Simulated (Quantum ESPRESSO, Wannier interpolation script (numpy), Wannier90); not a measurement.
# AlFe3: Hall response at cheaper and tighter settings, part 3 of 3

Cheaper and tighter settings are run for AlFe3. Which results move?

Quantum ESPRESSO and Wannier90; PBE, plane waves, spinors with spin–orbit coupling; Wannier interpolation.

So far. Step 10 (Self-consistent run, Quantum ESPRESSO): The run ends ferromagnetic, in the typed pattern. Step 10 (Self-consistent run, Quantum ESPRESSO): Against the run before, the free energy moves by -31 meV an atom.

**12. Berry-phase sums**

Level of this step: Wannier interpolation of PBE plane-wave DFT on spinors with spin-orbit coupling, PseudoDojo norm-conserving fully relativistic potentials; rigid bands, intrinsic parts; majority spin along the axis (Wannier interpolation script (numpy)).

The same sums are made on Wannier90's model.

berry.in

```
seed = w
model = wannier90
reduce_mesh = true
fermi_energy = 15.83379
temperature = 300
threads = 4
electrons = 27
moments = -0.000 -0.000 -0.098  0.000 0.000 2.455  -0.000 -0.000 2.092  0.000 -0.000 2.092
meshes = 20 20 20  40 40 40  65 65 65
outer_window = 6.01 59.02
frozen_window = 6.01 19.83
broadening = 0.05
plane = -0.5 -0.0 -0.5  1 0 0  0 0 1
plane_points = 61
node_window = 0.2
node_mesh = 10
```

Launch:

```console
python berry.py berry.in
```

The log of the run:

```text
Wannier interpolation of Berry-phase quantities

 bands 126, functions 62, k-points 125 (5 5 5), neighbours 8
 states in the outer window: 114 to 124; frozen: 32 to 38
 subspace: Omega_I = 39.8242 A^2 [...]; least singular value of the projections 2.65e-01; [...]; share on the trial orbitals 0.9738
 total spread 50.3122 A^2
   n      centre (A)                     spread (A^2)
   1    0.2432    0.2516   -0.3627     1.0466
   2    0.2411   -0.2533    0.3661     1.0429
   3    0.1608    0.1606    0.4495     1.0432
   4    0.1637   -0.1627   -0.4505     1.0400
   5   -0.4950    0.0831   -0.0416     1.0416
   6   -0.4977   -0.0814    0.0390     1.0402
[...]
sums are averaged over 16 operations of the point group (8 with time reversal)
 Fermi level of the model for 27 electrons at 300 K: 15.8089 eV (-25 meV from the typed one)
 model ready after 21 s

 anomalous Hall conductivity at the Fermi level (S/cm)
   mesh            T = 0: yz          zx          xy    |  T: yz          zx          xy       seconds   points summed
   20   20   20          0.0         0.0      -489.5  |         0.0         0.0      -582.9      21.8      8000
   40   40   40          0.0         0.0      -759.6  |         0.0         0.0      -591.4      19.5      7375
   65   65   65          0.0         0.0      -536.9  |         0.0         0.0      -564.9      64.4     24500
 mesh 20 20 20: spin Hall z:xy x:yz y:zx    -140.9      40.1      95.0; orbital    1793.0    1808.6    1801.9; Nernst   0.000   0.000  -4.745
 mesh 40 40 40: spin Hall z:xy x:yz y:zx    -136.5      32.2      76.7; orbital    1792.2    1794.0    1788.3; Nernst   0.000   0.000  -3.967
 mesh 65 65 65: spin Hall z:xy x:yz y:zx    -138.7      36.5      92.5; orbital    1798.1    1799.5    1793.2; Nernst   0.000   0.000  -3.912
 largest part removed by the averaging on the shifted mesh 20 20 20 (noise of model and mesh): ahc 23, shc 31, ohc 19

 at the Fermi level, T = 300 K: states below 27.000, density of states 4.004 /eV a cell
 anomalous Nernst conductivity yz zx xy (A/(m K)):     0.000     0.000    -3.912
 plasma energies xx yy zz (eV):    4.476    4.476    4.462
 spin moment of the model (muB):    0.000    0.000    6.325
 orbital moment about the atoms (muB):   0.0000   0.0000   0.2341
 spin Hall conductivity ((hbar/e) S/cm); rows current, columns field
   x         0.0        0.0        0.0
             0.0        0.0       36.5
             0.0      -92.5        0.0
   y         0.0        0.0      -36.5
             0.0        0.0        0.0
            92.5        0.0        0.0
   z         0.0     -138.7        0.0
           138.7        0.0        0.0
             0.0        0.0        0.0
 orbital (atom-centred) Hall conductivity ((hbar/e) S/cm); rows current, columns field
   x         0.0        0.0        0.0
             0.0        0.0     1799.5
             0.0    -1793.2        0.0
   y         0.0        0.0    -1799.5
             0.0        0.0        0.0
          1793.2        0.0        0.0
   z         0.0     1798.1        0.0
         -1798.1        0.0        0.0
             0.0        0.0        0.0
[...]
curvature map on 61 x 61 points: largest |Omega| x y z (A^2)      318.8      344.3      775.9

 touching points of neighbouring bands within 0.2 eV: 40 found (41 s; the search isn't exhaustive)
    k (fractional)              lower band  E-EF (eV)  Chern number
   0.4073   0.0323   0.4401       26      -0.016 line or unresolved
   0.4339   0.1355  -0.0038       26      -0.084 line or unresolved
   0.0111  -0.3740  -0.3646       26       0.021 line or unresolved
  -0.3723  -0.0146  -0.3888       26       0.021 line or unresolved
   0.4230  -0.4526  -0.0257       27      -0.193 line or unresolved
  -0.2740   0.3248  -0.0076       26      -0.198 line or unresolved
   0.3355  -0.2606   0.0103       26      -0.199 line or unresolved
  -0.3215   0.2836   0.0041       27      -0.195 line or unresolved
   0.3077  -0.2954   0.0219       26      -0.200 line or unresolved
   0.1559  -0.4317  -0.0001       27      -0.151 line or unresolved
  -0.4162   0.4575   0.0403       27      -0.197 line or unresolved
   0.0082   0.4280   0.4176       28       0.015 line or unresolved
   0.4279   0.0084   0.4190       28       0.012 line or unresolved
   0.4318  -0.1546  -0.0006       27      -0.151 line or unresolved
  -0.1496   0.4347  -0.0022       27      -0.146 line or unresolved
   0.4259   0.4263   0.0180       28       0.033 line or unresolved
   0.3203   0.3311  -0.3968       27      -0.198 line or unresolved
  -0.4122   0.1086   0.4810       28      -0.144 line or unresolved
   0.4464   0.4458   0.2533       27      -0.064 line or unresolved
   0.1143  -0.3842  -0.4983       28      -0.156 line or unresolved
  -0.3812   0.4514   0.0922       29      -0.059 line or unresolved
   0.2987  -0.1924   0.4297       29       0.027 line or unresolved
  -0.3891   0.2940   0.3180       27      -0.185 line or unresolved
  -0.0031  -0.0027   0.3583       28       0.183       -1
   0.2898  -0.3895   0.3206       27      -0.185 line or unresolved
  -0.3609  -0.3618  -0.3590       28       0.181       -1
   0.3232   0.4526  -0.1894       29      -0.047 line or unresolved
  -0.1503  -0.1520   0.4148       27      -0.148 line or unresolved
   0.3618   0.3609   0.3594       28       0.180       +1
  -0.3280  -0.3250   0.4232       27      -0.134 line or unresolved
  -0.4614  -0.4429   0.0144       29       0.038 line or unresolved
   0.4462  -0.4481  -0.4944       28      -0.077 line or unresolved
  -0.1924  -0.1936   0.2533       27      -0.064 line or unresolved
  -0.0031  -0.3614  -0.0003       28       0.182       -1
  -0.0379   0.3462   0.0003       27       0.179       -1
  -0.4458  -0.4465  -0.2536       27      -0.065 line or unresolved
  -0.2623   0.2275   0.4905       29      -0.081 line or unresolved
  -0.4492   0.3727  -0.1125       29      -0.051 line or unresolved
  -0.3175  -0.3214   0.3918       27      -0.195 line or unresolved
   0.4766   0.4248  -0.0490       29       0.001 line or unresolved

 done after 193 s
```

The job ended after 3.2 min (4 threads of Arm Neoverse V2, shared host; peak memory 1.5 GiB).

Counting electrons on the dense mesh moves the Fermi energy by -25 meV from the typed one; the mesh and smearing of the self-consistent run and the miss of the model all enter. All sums of the script use the moved value.

The model follows the run's bands within 1.5 eV of the Fermi energy to 5.7 meV r.m.s. and 50 meV at worst, inside the 50 and 400 meV that were set as limits.

On the meshes from coarse to fine the Hall conductivity along the spin axis at 300 K reads -583, -591 and -565 S/cm. The last step changes it by about 5 %.

On the meshes from coarse to fine the spin Hall component z:xy at 300 K reads -141, -136 and -139 (hbar/e) S/cm. The last step changes it by about 2 %, so at the Fermi energy the sum has settled for this model.

**13. The runs together**

| run | Hall conductivity along the spin axis (S/cm) | spin Hall conductivity ((hbar/e) S/cm) | miss along the path near the Fermi energy, r.m.s. (eV) |
| --- | --- | --- | --- |
| 925.2 eV, SCF 5×5×5, Wannier 4×4×4 | -561 | -168 | 0.0077 |
| 1047.6 eV, SCF 6×6×6, Wannier 4×4×4 | -612 | -170 | 0.0101 |
| 1224.5 eV, SCF 8×8×8, Wannier 5×5×5 | -565 | -139 | 0.0057 |

The runs together. Anomalous Hall conductivity against shift of the Fermi energy, zero at the neutral filling:

```csv
shift of the Fermi energy (eV),"925.2 eV, SCF 5×5×5, Wannier 4×4×4 (S/cm)","1047.6 eV, SCF 6×6×6, Wannier 4×4×4 (S/cm)","1224.5 eV, SCF 8×8×8, Wannier 5×5×5 (S/cm)"
-1.50,-330,-374,-377
-1.40,-168,-249,-124
-1.30,393,228,390
-1.20,-128,-251,-246
-1.10,-378,-451,-372
-1.00,-61.2,-38.1,-52.8
-0.90,-114,-180,-139
-0.80,-702,-546,-625
-0.65,-976,-1103,-974
-0.55,-1478,-1364,-1469
-0.45,-1066,-919,-1026
-0.35,-800,-783,-823
-0.25,-395,-393,-399
-0.15,-740,-692,-715
-0.05,-822,-868,-852
0.00,-561,-612,-565
0.05,-334,-345,-329
0.15,-137,-134,-158
0.25,-41.1,-95.9,-97.9
0.35,-167,-68.8,-110
0.45,-146,-170,-179
0.55,-171,-231,-218
0.65,-135,-173,-193
0.80,-97,-175,-45.3
0.90,-89.8,-65.3,-78.7
1.00,-196,-84.7,-107
1.10,-170,-103,-121
1.20,-366,-197,-229
1.30,-533,-384,-245
1.40,-269,-163,-92.6
1.50,-248,-426,-439
```

**14. Outcome**

```json
{
 "Hall conductivity along the spin axis, 925.2 eV, SCF 5×5×5, Wannier 4×4×4": "-561 S/cm",
 "Hall conductivity along the spin axis, 1047.6 eV, SCF 6×6×6, Wannier 4×4×4": "-612 S/cm",
 "Hall conductivity along the spin axis, 1224.5 eV, SCF 8×8×8, Wannier 5×5×5": "-565 S/cm"
}
```

From the first to the last of the runs compared the Hall conductivity along the spin axis goes from -561 to -565 S/cm; the last two runs agree within 9 %. The spin Hall value goes -168 → -170 → -139. The net moment goes 6.25 → 6.42 → 6.29 μB, and the miss along the path 7.7 → 10 → 5.7 meV. Only the intrinsic part is computed; wherever there are carriers, scattering adds side-jump and skew parts of either sign. The typed magnetic state was kept; it was not shown to be the lowest, and a real sample may order otherwise. The cell comes from a database of computed structures and need not be a phase that has been made.

[Logs and program files are shortened in this print: banners, set-up blocks, solver, clock and traceback lines can be left out without a mark of their own.]

[Logs are printed without paths, hosts, clocks, repeated set-up lines and the standing remarks that a program may print on its own settings, such as how far it seeks lower states.]

[Hosts, paths, dates, database ids (printed as entryN), source tags and the programs' standing remarks are cut or masked in the printed files.]

[Where a cell is said to come from a database of computed structures, the database is the Materials Project.]

[Lattice constants of own cells that a recipe calls measured were typed without a cited source.]

[This study's Quantum ESPRESSO runs used version 7.5.]
